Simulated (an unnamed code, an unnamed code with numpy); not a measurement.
## LaN: gap against V/V0, fitted and tested on a withheld row

System: LaN, 2 La and 2 N in the cell, space group P4/nmm. Cell as run: a = 4.351, b = 4.351, c = 3.547 Å, angles 90.0, 90.0, 90.0°, 4 atoms. From the study “LaN: band edges against volume”.

Method: DFT LDA, scalar-relativistic, plane waves, PAW (unnamed code). Settings shared by all rows: cutoff 420 eV, 6×6×8 k-mesh. A parabola through the 4 points from -3.1 to 5.1 GPa with the conduction minimum at Γ gives a gap of 1.19 eV and a slope of -89 meV/GPa at zero pressure. Semilocal functionals usually give gaps that are too small, and light masses that are too light along with them. Spin–orbit coupling is left out, which can shift and split bands of the heavier elements.

Computed values, one withheld:

```csv
V/V0,gap (eV)
0.85,0.284
0.9,0.600
0.94,0.841
0.97,1.017
1.03,?
1.06,1.513
```

Fit the rows given and predict the gap at V/V0 = 1.03.

**Law.** While the same band edges bound the gap, it moves smoothly with the deformation; a parabola in u = ln(V/0.97) holds the slope and its change. In symbols, E_g = c0 + c1 u + c2 u², with gap in eV.

**Fit.** Least squares on 5 rows gives c0 = 1.01647, c1 = 5.57693 and c2 = 0.22595.

```csv
V/V0,u,computed,fit,computed − fit
0.85,-0.13206,0.284,0.2839,0.0001
0.9,-0.074901,0.600,0.6000,0.0000
0.94,-0.031416,0.841,0.8415,-0.0005
0.97,0,1.017,1.0165,0.0005
1.06,0.088728,1.513,1.5131,-0.0001
```

The slope at u = 0 is 5.58 eV per unit of ln V, the volume deformation potential of the gap.

**Prediction.** At V/V0 = 1.03, u = 0.060018, so the law predicts 1.3520 eV. The computed value is 1.354 eV, 0.0020 above the prediction (0.1 % of it). The row lies between fitted rows, so this is an interpolation. The miss is 6.1 times the rms residual of the fit, 0.0003.

Measured cost of this study's runs, whether or not they are used above (unnamed code, LDA, LaN, 4 atoms, cutoff 420 eV), all on 4 threads of Arm Neoverse V1, shared host:

| run | k-mesh | dense mesh | runs | wall time |
| --- | --- | --- | --- | --- |
| SCF | 4×4×6 | – | 1 | 0.98 s |
| cell relaxation | 6×6×8 | – | 9 | 2.9 to 14 s each |
| SCF, dense-mesh levels and bands, from a saved state | 6×6×8 | 10×10×12 | 5 | 3.7 to 4.3 s each |
| SCF and states at listed k-points, from a saved state | 6×6×8 | – | 18 | 1.5 to 4.6 s each |
| SCF, dense-mesh levels and bands, from a saved state | 6×6×8 | 10×10×14 | 1 | 3.9 s |

[Launcher and loader lines and one remark on files are left out of these logs.]

[Logs are printed without paths, hosts, clocks, repeated set-up lines and the standing remarks that a program may print on its own settings, such as how far it seeks lower states.]

[Hosts, paths, dates, database ids (printed as entryN), source tags and the programs' standing remarks are cut or masked in the printed files.]
